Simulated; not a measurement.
**H_N (+2) in a 72-atom cell of GaN (P6_3mc)**

How does the lattice of GaN (P6_3mc) respond to H_N at charge +2, and which states lie at the filling edge? The model is a cell of 72 host atoms with 1 N taken out and 1 H put in.

Calculated with an electronic-structure code; plane-wave PAW DFT, r2SCAN and HSE06; relaxation and single points of a defect supercell at fixed charge in a uniform background.

## 1. Set-up

The cell holds 72 atoms: 36 Ga, 35 N and 1 H. Its edges and angles: a = 9.550 Å, b = 9.550 Å, c = 10.368 Å, α = 90.0°, β = 90.0°, γ = 120.0°. It derives from GaN (space group P6_3mc). Nearest the centre at fractional (0.556, 0.444, 0.438): H35 at 0.00 Å, Ga26 at 1.95 Å, Ga58 at 1.95 Å, Ga34 at 1.95 Å, Ga33 at 1.95 Å, N28 at 3.18 Å, N32 at 3.18 Å, N60 at 3.18 Å. The cell carries charge +2.

Structure file:

```xyz
72
Lattice="9.5498 0.0000 0.0000 -4.7749 8.2704 0.0000 0.0000 0.0000 10.3677" Properties=species:S:1:pos:R:3 pbc="T T T"
Ga    1.5916    0.9189    2.5873
Ga    0.0000    1.8378    5.1792
N     1.5916    0.9189    4.5405
N     0.0000    1.8378    1.9486
Ga    1.5916    0.9189    7.7711
Ga    0.0000    1.8378   10.3630
N     1.5916    0.9189    9.7243
N     0.0000    1.8378    7.1324
Ga    0.0000    3.6757    2.5873
Ga   -1.5917    4.5947    5.1792
N     0.0000    3.6757    4.5405
N    -1.5917    4.5947    1.9486
Ga    0.0000    3.6757    7.7711
Ga   -1.5917    4.5947   10.3630
N     0.0000    3.6757    9.7243
N    -1.5917    4.5947    7.1324
Ga   -1.5917    6.4325    2.5873
Ga   -3.1833    7.3515    5.1792
N    -1.5917    6.4325    4.5405
N    -3.1833    7.3515    1.9486
Ga   -1.5917    6.4325    7.7711
Ga   -3.1833    7.3515   10.3630
N    -1.5917    6.4325    9.7243
N    -3.1833    7.3515    7.1324
Ga    4.7750    0.9189    2.5873
Ga    3.1832    1.8378    5.1792
N     4.7750    0.9189    4.5405
N     3.1832    1.8378    1.9486
Ga    4.7750    0.9189    7.7711
Ga    3.1832    1.8378   10.3630
N     4.7750    0.9189    9.7243
N     3.1832    1.8378    7.1324
Ga    3.1833    3.6757    2.5873
Ga    1.5916    4.5947    5.1792
H     3.1833    3.6757    4.5405
N     1.5916    4.5947    1.9486
Ga    3.1833    3.6757    7.7711
Ga    1.5916    4.5947   10.3630
N     3.1833    3.6757    9.7243
N     1.5916    4.5947    7.1324
Ga    1.5917    6.4325    2.5873
Ga    0.0000    7.3515    5.1792
N     1.5917    6.4325    4.5405
N     0.0000    7.3515    1.9486
Ga    1.5917    6.4325    7.7711
Ga    0.0000    7.3515   10.3630
N     1.5917    6.4325    9.7243
N     0.0000    7.3515    7.1324
Ga    7.9582    0.9189    2.5873
Ga    6.3666    1.8378    5.1792
N     7.9582    0.9189    4.5405
N     6.3666    1.8378    1.9486
Ga    7.9582    0.9189    7.7711
Ga    6.3666    1.8378   10.3630
N     7.9582    0.9189    9.7243
N     6.3666    1.8378    7.1324
Ga    6.3666    3.6757    2.5873
Ga    4.7749    4.5947    5.1792
N     6.3666    3.6757    4.5405
N     4.7749    4.5947    1.9486
Ga    6.3666    3.6757    7.7711
Ga    4.7749    4.5947   10.3630
N     6.3666    3.6757    9.7243
N     4.7749    4.5947    7.1324
Ga    4.7749    6.4325    2.5873
Ga    3.1833    7.3515    5.1792
N     4.7749    6.4325    4.5405
N     3.1833    7.3515    1.9486
Ga    4.7749    6.4325    7.7711
Ga    3.1833    7.3515   10.3630
N     4.7749    6.4325    9.7243
N     3.1833    7.3515    7.1324
```

Known beforehand: the electronic dielectric constant, (5.83, 5.83, 6.02), and the static one, (10.10, 10.10, 11.19), computed on the host (DFPT, PBEsol).

The cell's shortest repeat is 9.5 Å.

## 2. Geometry, r2SCAN

Each atom starts 0.05 Å or so off its site in a random direction: a symmetric start keeps its symmetry, and would miss off-centre moves and Jahn–Teller distortions. Forces are taken at one point at (¼, ¼, ¼). The cell holds 2 electrons fewer than the neutral one, with a uniform background that keeps it neutral on the whole.

File qp2.relax/input.yaml:

```yaml
crystal:
  lattice:
    - [3.18327261, 0.0, 0.0]
    - [-1.5916363, 2.75679494, 0.0]
    - [0.0, 0.0, 5.18383173]
  atoms:
    - { symbol: Ga, position: [0.666667, 0.333333, 0.499106] }
    - { symbol: Ga, position: [0.333333, 0.666667, 0.999106] }
    - { symbol: "N", position: [0.666667, 0.333333, 0.875894] }
    - { symbol: "N", position: [0.333333, 0.666667, 0.375894] }
  supercell: [3, 3, 2]
  defects: [{ substitution: { at: 34, symbol: H } }]
total_charge: 2
basis:
  ecutwfc: 500
  xc_grid: 2
hamiltonian:
  xc: r2scan
  pseudopotentials: { kind: paw, paw: { folder: soft_1 } }
kpoints:
  mp_grid: { grid: [1, 1, 1], shift: [0.25, 0.25, 0.25] }
scf:
  occupations: { method: fixed }
  max_iter: 60
output:
  forces: true
  charged_corrections:
    epsilon: [5.83, 5.83, 6.02]
    static_epsilon: [10.1, 10.1, 11.19]
    defect_position: [0.555556, 0.444444, 0.437947]
relax:
  f_tol: 0.02
  max_steps: 60
  random_displacement: { amplitude: 0.05, seed: 1449 }
checkpoint:
  write: "../qp2.relax.run"
  compress: false
  write_wavefunctions: true
  write_every: 100000
```

On the command line:

```console
$ dft run input.yaml --threads 32 --pin off --max-ram 84787MiB --backend cuda --events-out ev --progress --plain --runs-dir out --max-vram 78GiB
```

Numbers of over 12 decimals in the logs are rounded to 6 here.

The log of the run:

```text
[... repeated set-up lines and file paths are left out, and long positions are rounded to six places ...]
Engine: dft, aarch64-unknown-linux-gnu
Pseudopotentials: kind: paw
Pseudopotential: Ga, paw, valence charge 13, recommended cutoff 500 eV (meta_gga), soft_1/Ga.paw
Pseudopotential: N, paw, valence charge 5, recommended cutoff 500 eV (meta_gga), soft_1/N.paw
Pseudopotential: H, paw, valence charge 1, recommended cutoff 500 eV (meta_gga), soft_1/H.paw
Functional definition: r2SCAN
  parameter k0 = 0.174
  parameter k1 = 0.065
  parameter a1 = 4.9479
  exchange = r2scan_x(k0 = k0, k1 = k1, a1 = a1)
  correlation = r2scan_c
[...]
Crystal: 72 atoms, lattice volume = 818.845 Å³
Basis set: ecut = 500 eV, 20899 PW (Γ), exchange–correlation on 144×144×160 points (8 copies of the dense FFT grid, shifted against one another)
Bands: 393, of which v1, the nominal top of the filled ones, is band 321 counted from 1 (320 counted from 0)
Symmetry: 1 space group operations
k-points: 1
Non-local potential: Ga, projectors of the file, l = 0: 2, l = 1: 2, l = 2: 3, l = 3: 1
Non-local potential: N, projectors of the file, l = 0: 2, l = 1: 2, l = 2: 1
Non-local potential: H, projectors of the file, l = 0: 2, l = 1: 1
PAW form: soft (Blöchl's): semilocal exchange-correlation on the pseudo side does not see the compensation charge
PAW frozen core: Ga, regenerated for the run's functional (the file was generated under x = pbe(κ = 0.804, μ = 0.219515), c = pbe(β = 0.066725))
PAW frozen core: N, regenerated for the run's functional (the file was generated under x = pbe(κ = 0.804, μ = 0.219515), c = pbe(β = 0.066725))
PAW one-centre angular grid: Ga, 590 points (default); XC on 160 Gauss nodes
PAW one-centre angular grid: N, 302 points (default); XC on 160 Gauss nodes
PAW one-centre angular grid: H, 302 points (default); XC on 160 Gauss nodes
Initial density: superposition of atomic densities (chi_scale 0.1, normalization cell, long waves kept (reshape's long-wave potential 0.27 eV rms))
Initial wavefunctions: pseudopotential atomic-orbital guess
[...]
Functional: x = r2scan, c = r2scan; τ floored in thin density (d = 2e-4 eV/Å³)
SCF iter   1: F=—  HF=-150019.193722 eV  |Δ(HF+E_count)|=         —  Δρ=1.24e-1  dr2=9.48e1  dr2_τ=9.73e0  Hψ=1026
preconditioner: auto → Resta (q_TF=auto, 2.620 Å⁻¹)  ε∞=4.3  [insulator: Δε(μ)=3.297 eV  Ē_g=18.052 eV  n_scr=236 (ndim 8)  ℏωp=32.9 eV  f_vac=0.000  ε∞_Penn≈4.3]
SCF iter   2: F=—  HF=-149997.585356 eV  |Δ(HF+E_count)|=    2.16e1  Δρ=5.38e-2  dr2=1.30e1  dr2_τ=1.36e0  Hψ=755
[...]
SCF iter   9: F=-149998.109416 eV  HF=-149998.109417 eV  |Δ(HF+E_count)|=   3.49e-7  Δρ=1.79e-5  dr2=2.72e-6  dr2_τ=1.61e-7  Hψ=1261
SCF 1 converged in 9 iterations: F = -149998.109416 eV  dr2 = 2.72e-6
  greatest PAW one-centre occupation: 0.994 electrons in one spin orbital (limit 2), on the Ga atom at site 32 (counted from 0), in its partial waves of l = 2
relax step   1: F+E_penalty+E_count = -149998.10941589 eV  Δ(F+E_penalty+E_count) = +0.000e0 eV  max|allowed force component| = 2.675e0 eV/Å  Δτ_max = 0.0000 Å  (9 SCF iters, dr2 threshold 1.00e-5 eV, accepted)
[... the SCF cycles and remarks between the steps are left out from here to the last step ...]
relax step   2: F+E_penalty+E_count = -150000.52767226 eV  Δ(F+E_penalty+E_count) = -2.418e0 eV  max|allowed force component| = 1.186e0 eV/Å  Δτ_max = 0.1953 Å  (7 SCF iters, dr2 threshold 1.00e-4 eV, accepted)
relax step   3: F+E_penalty+E_count = -150001.06490762 eV  Δ(F+E_penalty+E_count) = -5.372e-1 eV  max|allowed force component| = 2.059e-1 eV/Å  Δτ_max = 0.1049 Å  (6 SCF iters, dr2 threshold 8.79e-5 eV, accepted)
relax step   4: F+E_penalty+E_count = -150001.08398214 eV  Δ(F+E_penalty+E_count) = -1.907e-2 eV  max|allowed force component| = 1.299e-1 eV/Å  Δτ_max = 0.0777 Å  (6 SCF iters, dr2 threshold 2.65e-6 eV, accepted)
relax step   5: F+E_penalty+E_count = -150001.08747270 eV  Δ(F+E_penalty+E_count) = -3.491e-3 eV  max|allowed force component| = 5.893e-2 eV/Å  Δτ_max = 0.0269 Å  (6 SCF iters, dr2 threshold 1.05e-6 eV, accepted)
relax step   6: F+E_penalty+E_count = -150001.08935487 eV  Δ(F+E_penalty+E_count) = -1.882e-3 eV  max|allowed force component| = 4.187e-2 eV/Å  Δτ_max = 0.0191 Å  (6 SCF iters, dr2 threshold 7.15e-7 eV, accepted)
relax step   7: F+E_penalty+E_count = -150001.09208798 eV  Δ(F+E_penalty+E_count) = -2.733e-3 eV  max|allowed force component| = 3.474e-2 eV/Å  Δτ_max = 0.0561 Å  (8 SCF iters, accepted)
relax step   8: F+E_penalty+E_count = -150001.09275214 eV  Δ(F+E_penalty+E_count) = -6.642e-4 eV  max|allowed force component| = 1.883e-2 eV/Å  Δτ_max = 0.0056 Å  (5 SCF iters, dr2 threshold 6.09e-7 eV, accepted)
[...]
iter 1 solved again at ethr=6.25e-11 eV; its pass at ethr=3.10e-3 eV (dr2=4.01e-7 eV) is discarded
[...]
SCF iter   2: F=-150001.092752 eV  HF=-150001.092752 eV  |Δ(HF+E_count)|=   8.59e-8  Δρ=3.01e-6  dr2=8.41e-8  dr2_τ=6.35e-9  Hψ=1302
SCF 9 converged in 2 iterations: F = -150001.092752 eV  dr2 = 8.41e-8
relax step   9: F+E_penalty+E_count = -150001.09275234 eV  Δ(F+E_penalty+E_count) = -1.955e-7 eV  max|allowed force component| = 1.898e-2 eV/Å  Δτ_max = 0.0000 Å  (2 SCF iters, accepted)
[...]
NSCF: frozen V_eff on 1 k-points
the band table was solved once a step of the walk had ended and its energy, with any forces and stress, was formed, with the checks that follow a solve (1868 applications of the Hamiltonian). They found nothing against the state; [...]
[...]
iter 1 solved again at ethr=1.32e-11 eV; its pass at ethr=3.10e-3 eV (dr2=8.50e-8 eV) is discarded
SCF iter   1: F=—  HF=-150001.092752 eV  |Δ(HF+E_count)|=         —  Δρ=3.01e-6  dr2=8.41e-8  dr2_τ=6.37e-9  Hψ=1409
[...]
SCF iter   2: F=-150001.092752 eV  HF=-150001.092752 eV  |Δ(HF+E_count)|=   5.88e-9  Δρ=1.88e-6  dr2=3.46e-8  dr2_τ=3.97e-10  Hψ=1014
SCF 10 converged in 2 iterations: F = -150001.092752 eV  dr2 = 3.46e-8
[...]
NSCF: frozen V_eff on 1 k-points
the band table was solved once a step of the walk had ended and its energy, with any forces and stress, was formed, with the checks that follow a solve (1410 applications of the Hamiltonian). They found nothing against the state; [...]
SCF converged after 2 iterations
Free energy (F): -150001.092752 eV
Harris-Foulkes:  -150001.092752 eV  (|F-HF|=4.48e-9)
Internal energy: -150001.092752 eV  (E = F + TS)
E sigma→0 (E₀):  -150001.092752 eV
Fermi energy:    9.051381 eV
--- Per-component energies (eV) ---
  E_band       = -617.566341
  E_kinetic    = 8513.036176
  E_local      = -51585.528635  (includes V_loc(G=0)·N_el)
  E_nonlocal   = -1948.971103
  E_hartree    = 32661.047947
  E_xc         = -4101.657910
  E_vxc        = -4942.347172  (∫ρ·V_xc dr)
  E_paw        = -76954.848226  (= ΣΔE_a)
  E_vpaw       = -16244.668178  (= ΣTr[D̂ρ^β])
  E_aug_tail   = 0.000848  (compensation charges beyond the density's cutoff)
  E_vtau       = 268.814750  (kinetic-family band-sum trace: ∫τ·v_τ [+ j·A + Jᵃ·Aᵃ] dr)
  E_ewald      = -56559.626729
  E_core_change = -24.545120  (= ΣΔE_core)
  E_smearing   = -0.000000  (= −TS)
  E_closure    = -0.000000  (closes the sum)
  E_deformation_potential = 35.994661  (in the stress; not in F)
  Σ components = -150001.092752   (vs F -150001.092752, Δ=0.00e0)
--- Forces (eV/Å), atoms counted from 1 ---
  atom   1  Ga     0.00349576     0.00332658     0.00561527
  atom   2  Ga     0.00181559     0.00710632     0.00183522
  [... 4 atoms left out ...]
  [... 66 more lines of this table ...]
  max |Σ_I F_I| component: 8.54e-3 eV/Å
--- Charged-cell corrections in eV (Makov–Payne, q = +2.000 e, ε = [10.100, 10.100, 11.190]) ---
  F (periodic)     = -150001.092752  (uncorrected; the corrections below are reported, never added to it)
  E_corr1          = +0.839508  (monopole, q²α_M/2ε̄L, of the cell on which ε is isotropic)
  F Makov-Payne    = -150000.253244  (F + E_corr1; no measured alignment; for a localised charge, not one spread in a band: unchecked)
  no potential alignment in this run, which stands beside a crystal: run the host's input off dft write-host-input, and read the two finished runs by dft place-levels (neither reads a slab, a wire or a sheet, whose cell leaves a vacuum)
--- Band table (eV) ---
  k-point 0: bands = ["-7.2542", "-7.0931", "-7.0346", "-6.9785", "-6.8420", "-6.7720", "-6.7441", "-6.7140", "-6.6725", "-6.6292", [... rest cut ...]
--- Relaxed structure (9 steps of the walk, 9 accepted, 0 SCFs on fresh bases) ---
  F+E_penalty+E_count = -150001.09275234 eV   max|allowed force component| = 1.898e-2 eV/Å
  atoms:
    - { symbol: Ga, position: [0.220389, 0.109899, 0.248581] }
    - { symbol: Ga, position: [0.109550, 0.221249, 0.501155] }
    [... 4 atoms left out ...]
  [... 66 more lines of this table ...]
```

Elapsed: 8.5 s, on 1 × NVIDIA GB200 with 32 threads of Arm Neoverse V2, shared host; peak memory 1.8 GiB.

Step by step:

```csv
step,energy less that of the first step (eV),largest force component (eV/Å)
1,0.0000,2.6745
2,-2.4183,1.1862
3,-2.9555,0.2059
4,-2.9746,0.1299
5,-2.9781,0.0589
6,-2.9799,0.0419
7,-2.9827,0.0347
8,-2.9833,0.0188
9,-2.9833,0.0190
```

The atoms that moved most (Å, from the sites as typed, ahead of the random displacement, the mean shift of all atoms taken out):

```csv
atom,dx,dy,dz,length
Ga33,0.000,0.002,-0.329,0.329
Ga26,-0.003,-0.214,0.085,0.230
H35,-0.052,0.088,0.158,0.188
Ga58,0.140,0.089,0.069,0.179
Ga34,-0.105,0.065,0.055,0.135
Ga38,-0.028,0.016,-0.039,0.051
Ga62,0.020,0.017,-0.037,0.045
Ga30,-0.004,-0.025,-0.036,0.044
```

The largest force component ends at 0.0190 eV/Å, within the tolerance of 0.02 eV/Å. The energy fell by 2.98 eV, counted from the randomly displaced start.

Neighbours of H35 at the end:

```csv
atom,distance (Å)
Ga34,1.948
Ga58,2.081
Ga26,2.214
Ga33,2.443
N40,2.997
N64,3.056
N43,3.074
Ga37,3.090
N32,3.111
N11,3.122
N67,3.133
```

## 3. Levels and charges at this geometry

Defect states can disperse in a cell of this size, so the energy is taken again at a 2×2×2 shifted mesh, on the relaxed structure. This run also reports how far each state near the gap is spread.

The sampling is now a 2×2×2 shifted mesh.

File qp2.semi/input.yaml:

```yaml
crystal:
  checkpoint: "../qp2.relax.run"
  host: checkpoint
total_charge: 2
basis:
  ecutwfc: 500
  xc_grid: 2
hamiltonian:
  xc: r2scan
  pseudopotentials: { kind: paw, paw: { folder: soft_1 } }
kpoints:
  mp_grid: { grid: [2, 2, 2], shift: [0.5, 0.5, 0.5] }
scf:
  occupations: { method: fixed }
  max_iter: 60
output:
  forces: true
  charged_corrections:
    epsilon: [5.83, 5.83, 6.02]
    static_epsilon: [10.1, 10.1, 11.19]
    defect_position: [0.555556, 0.444444, 0.437947]
  eigenvalues: true
  eigenstates: { localisation: true }
checkpoint:
  read: "../qp2.relax.run"
  write: "../qp2.semi.run"
  compress: false
  write_wavefunctions: false
  write_every: 100000
```

The log of the run:

```text
[...]
crystal.checkpoint: the structure is that of <dir>, a `relax` run, at its step 9: its result, under r2scan at a charge of 2 e; 72 atoms read, 0 with a starting moment; crystal.structure_sha256 for this input is
[...]
device memory: the entry about to start is reckoned to put 14.6 GiB on a device that reports 168.7 GiB free (of which the cap on the GPU budget leaves the run 78.0 GiB)
GPU FFT provider: cuFFT
GPU libraries: cuBLAS 13.8.1, cuFFT 12.4.0, cuSOLVER 12.3.2
GPU matrix products: emulated (plane waves: as basis.precision tells), large ones in fixed point in workspaces of 1.00 GiB
Crystal: 72 atoms, lattice volume = 818.845 Å³
Basis set: ecut = 500 eV, 20899 PW (Γ), exchange–correlation on 144×144×160 points (8 copies of the dense FFT grid, shifted against one another)
Bands: 393, of which v1, the nominal top of the filled ones, is band 321 counted from 1 (320 counted from 0)
Symmetry: 1 space group operations
[...]
k-points: 4 of 8 (time reversal used)
[...]
GPU buffer pool allocated for 414720 grid points (all kernels)
GPU transforms: local potential: pruned to the plane-wave sphere, on 72×72×75; band sums: pruned to the plane-wave sphere, on 72×72×80
[...]
SCF iter   8: F=-149999.717396 eV  HF=-149999.717396 eV  |Δ(HF+E_count)|=   4.78e-8  Δρ=1.50e-6  dr2=1.98e-8  dr2_τ=1.91e-9  Hψ=7361
SCF 1 converged in 8 iterations: F = -149999.717396 eV  dr2 = 1.98e-8
[...]
SCF converged after 8 iterations
Free energy (F): -149999.717396 eV
[...]
Internal energy: -149999.717396 eV  (E = F + TS)
E sigma→0 (E₀):  -149999.717396 eV
Fermi energy:    9.259889 eV
[...]
--- Forces (eV/Å), atoms counted from 1 ---
  atom   1  Ga    -0.00134093     0.01069693    -0.04602736
  atom   2  Ga    -0.03398983     0.03175392     0.02466686
  [... 4 atoms left out ...]
  [... 66 more lines of this table ...]
  max |Σ_I F_I| component: 9.96e-3 eV/Å
[...]
F Makov-Payne    = n/a  (the rows are of the electrons' constant alone; dft place-levels tells what screens the charge)
[...]
--- Band table (eV) ---
[...]
```

Run time: 3.6 s. Hardware: 1 × NVIDIA GB200 with 32 threads; peak memory 1.6 GiB; 27 s of CPU time.

Under r2SCAN at a 2×2×2 shifted mesh the largest force component on this structure is 0.08 eV/Å.

States next to the filling edge at the first k-point, on the run's own zero (eigenstates.tsv). The participation number counts the atoms that a state is spread over, of 72; bands count from 0.

```csv
spin,band,energy (eV),occupation,participation,largest share on,share
both,315,8.641,2.00,37.5,N72,0.06
both,316,8.737,2.00,41.1,N47,0.05
both,317,8.759,2.00,38.4,N63,0.06
both,318,8.827,2.00,36.7,N12,0.05
both,319,9.010,2.00,41.8,N51,0.04
both,320,9.073,2.00,37.9,N23,0.05
both,321,12.352,0.00,12.4,H35,0.17
both,322,12.667,0.00,11.8,H35,0.19
both,323,12.858,0.00,10.8,Ga33,0.22
both,324,13.487,0.00,59.7,H35,0.04
both,325,14.111,0.00,51.2,Ga26,0.06
```

Under r2SCAN at the first k-point of a 2×2×2 shifted mesh, the highest filled state is spread over 38 of 72 atoms, and the lowest empty one, 3.28 eV above it, is spread over 12 of 72 atoms.

(Part 1 of 2 ends here.)

[Logs are printed without paths, hosts, clocks, repeated set-up lines and the standing remarks that a program may print on its own settings, such as how far it seeks lower states.]

[Hosts, paths, dates, database ids (printed as entryN), source tags and the programs' standing remarks are cut or masked in the printed files.]

[A defect's name tells the site on which it was built; relaxed atoms can leave that site.]

[For some hosts the program warned that the k-mesh of the response run may be too coarse for force constants and the static dielectric constant; such warnings are not shown here.]
